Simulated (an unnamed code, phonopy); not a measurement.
Entries from a set of simulations; values are calculated unless marked as measured.

```
! title: KF (Carobbiite, Fm-3m): thermal expansion from first principles
! method: DFT LDA, scalar-relativistic, plane waves, PAW
! program: the unnamed code and phonopy 4.10.0
! settings of one run: cutoff 487.2 eV, 12×12×12 k-mesh, fixed occupations, highest temperature 800 K, menu sort converge, 4×4×4 q-mesh
! cost: 8 runs, 40 min in all on 4 threads of Arm Neoverse V2, shared host (the runs of this entry)
! notes: The program’s warnings: thermal expansion settings.
! settings of these figures: LDA, 487.2 eV, k 12×12×12, q 4×4×4
! volume expansion coefficient at 298 K: 95.55 1e-6/K
! C_P at 298 K: 24.54 J/mol-atom/K
! entropy at 298 K: 32.36 J/mol-atom/K
! isothermal bulk modulus at 298 K: 36.58 GPa
! Grüneisen parameter at 298 K: 1.587
! volume at 298 K: 17.71 Å³/atom
! principal linear expansion coefficients at 298 K: 31.85, 31.85, 31.85 1e-6/K
CELL_PARAMETERS angstrom
0.00000 2.58107 2.58107
2.58107 0.00000 2.58107
2.58107 2.58107 0.00000
ATOMIC_POSITIONS crystal
K 0.00000 0.00000 0.00000
F 0.50000 0.50000 0.50000
```

[Logs are printed without paths, hosts, clocks, repeated set-up lines and the standing remarks that a program may print on its own settings, such as how far it seeks lower states.]

[Hosts, paths, dates, database ids (printed as entryN), source tags and the programs' standing remarks are cut or masked in the printed files.]

[A step with changed settings may run another functional than the one named; its input shows which.]
